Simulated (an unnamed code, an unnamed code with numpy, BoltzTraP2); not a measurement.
# BAs: |S| of electrons against n = N_ionised, fitted and tested on a withheld row

System: BAs, 1 B and 1 As in the cell, space group F-43m. Cell as run: a = 3.401, b = 3.401, c = 3.401 Å, angles 60.0, 60.0, 60.0°, 2 atoms. From the study “What limits the mobility in BAs”.

Method: DFT PBE, scalar-relativistic, plane waves, PAW (unnamed code). Settings shared by all rows: cutoff 420 eV. The relaxation-time mobilities include in-scattering, computed again from the inputs after a first pass without it. Two models stand side by side: the polaron model dresses the carrier and counts polar modes alone, while the relaxation-time model keeps the bare mass and adds acoustic and impurity scattering, so their mobilities need not agree. Hellwarth's formula also reads low where kT is well under the phonon energy, by about 3kT/2ħω. These are closed-form models on parabolic, isotropic bands, good for trends.

Parabolic valleys; elastic rates added, polar scattering with in-scattering (Rode's ladder).

Computed values, one withheld:

| n = N_ionised (cm⁻³) | \|S\| of electrons (μV/K) |
| --- | --- |
| 1.000e15 | 1075 |
| 1.000e16 | 893 |
| 1.000e17 | ? |
| 1.000e18 | 565 |
| 1.000e19 | 363 |
| 1.000e20 | 149 |

Q: Choose a law, fit it, and give the withheld |S| of electrons (n = N_ionised = 1.000e17 cm⁻³).

**Law.** For a non-degenerate semiconductor the Seebeck coefficient moves by (k/e) ln 10 = 198 μV/K for each decade of carriers, a straight line in log10 n. Only rows with |S| over 200 μV/K (a picked bound, near the onset of degeneracy) and past any maximum of |S| are used. In symbols, S = c0 + c1 log10 n, with |S| of electrons in μV/K.

**Fit.** Least squares on 4 rows: the means are 17 for log10 n and 724 for the value; the sums about the means are Sxx = 10 and Sxy = -1752. So c1 = Sxy/Sxx = -175.2 and c0 = 724 − c1 × 17 = 3702.4.

| n = N_ionised (cm⁻³) | log10 n | computed | fit | computed − fit |
| --- | --- | --- | --- | --- |
| 1.000e15 | 15 | 1075 | 1074.4 | 0.6 |
| 1.000e16 | 16 | 893 | 899.2 | -6.2 |
| 1.000e18 | 18 | 565 | 548.8 | 16.2 |
| 1.000e19 | 19 | 363 | 373.6 | -10.6 |

The slope is -175 μV/K a decade, 88 % of the non-degenerate 198.

**Prediction.** At n = N_ionised = 1.000e17 cm⁻³, log10 n = 17, so the law predicts 724.0 μV/K. The computed value is 728 μV/K, 4.0 above the prediction (0.6 % of it). The row lies between fitted rows, so this is an interpolation. The miss is smaller than the rms residual of the fit, 10.2.

Measured cost of this study's runs, whether or not they are used above (BAs, 2 atoms), all on 2 threads of AMD EPYC 9R45 (Zen 5), shared host:

| program | run | level | k-mesh | cutoff | dense mesh | runs | wall time |
| --- | --- | --- | --- | --- | --- | --- | --- |
| unnamed code | SCF | PBE | 6×6×6 | 420 eV | – | 1 | 0.22 s |
| unnamed code | cell relaxation | PBE | 10×10×10 | 420 eV | – | 2 | 1.6 to 1.8 s each |
| unnamed code | SCF, dense-mesh levels and bands, from a saved state | PBE | 10×10×10 | 420 eV | 24×24×24 | 1 | 2.2 s |
| unnamed code | SCF and states at listed k-points, from a saved state | PBE | 10×10×10 | 420 eV | – | 3 | 0.54 to 0.83 s each |
| BoltzTraP2 | BoltzTraP2 interpolation and integration | PBE | – | – | 24×24×24 | 1 | 7.9 s |
| unnamed code | SCF and states at listed k-points | PBE | 8×8×8 | 420 eV | – | 4 | 0.4 to 0.61 s each |
| unnamed code | relaxation of atoms and states at listed k-points | PBE | 8×8×8 | 420 eV | – | 2 | 1.5 s each |
| unnamed code | DFPT phonons | PBE | 10×10×10 | 420 eV | – | 1 | 10 s |
| unnamed code | SCF | PBE, spin-orbit | 10×10×10 | 420 eV | – | 1 | 1.3 s |
| unnamed code | SCF, dense-mesh levels and bands, from a saved state | PBE, spin-orbit | 10×10×10 | 420 eV | 20×20×20 | 1 | 7.1 s |
| unnamed code | SCF and states at listed k-points, from a saved state | PBE, spin-orbit | 10×10×10 | 420 eV | – | 2 | 1.9 to 3.4 s each |
| BoltzTraP2 | BoltzTraP2 interpolation and integration | PBE, spin-orbit | – | – | 20×20×20 | 1 | 6.3 s |

[Hosts, paths, dates, database ids (printed as entryN), source tags and the programs' standing remarks are cut or masked in the printed files.]
